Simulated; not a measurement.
Records of electronic-structure calculations.

```xyz
1
Lattice="-1.498 1.498 1.498 1.498 -1.498 1.498 1.498 1.498 -1.498" Properties=species:S:1:pos:R:3 pbc="T T T" subject="Which settings matter for the resistivity of V (Im-3m)" method="DFT PBE, scalar-relativistic, plane waves, PAW" program="unnamed code" settings_of_one_run="cutoff 420 eV, 15×15×15 k-mesh, Methfessel-Paxton occupations, smearing width 0.2 eV, 16×16×16 scattering mesh, 3×3×3 q-mesh" cost="16 runs, 11 min in all on 4 threads of Arm Neoverse V2, shared host (the runs of this entry)" notes="In doubt: the program doubts the meshes or the phonons of the coupling sums (in some of the runs), which bears on λ, Tc and transport values. This run has no spin polarisation, although V can carry a moment. The program’s warnings: eigensolver not converged. By the run’s own test, which takes the component that moves most, the resistivity at 300 K moves by 7 % between its two finest scattering meshes, so it is not converged. In the run quoted no mode is imaginary at the wavevectors of the 3×3×3 mesh; wavevectors off that mesh are interpolated. Only scattering by harmonic phonons counts; impurities, grain boundaries and thermal expansion are left out." run="PBE, q 3×3×3, k 15×15×15, scattering 16×16×16 (k mesh 15×15×15)" coupling_constant_lambda="1.48" log_mean_phonon_energy_omega_log="18.5 meV" states_at_the_fermi_level="0.930 states/eV/spin/cell" drude_plasma_energy="8.14 eV" hall_coefficient_at_300_k="7.4 × 10⁻¹¹ m³/C" change_between_its_two_finest_scattering_meshes="λ 3 %, resistivity at 300 K 7 %" time_of_that_run="67 s"
V     0.000    0.000    0.000
```

[Logs are printed without paths, hosts, clocks, repeated set-up lines and the standing remarks that a program may print on its own settings, such as how far it seeks lower states.]

[Hosts, paths, dates, database ids (printed as entryN), source tags and the programs' standing remarks are cut or masked in the printed files.]
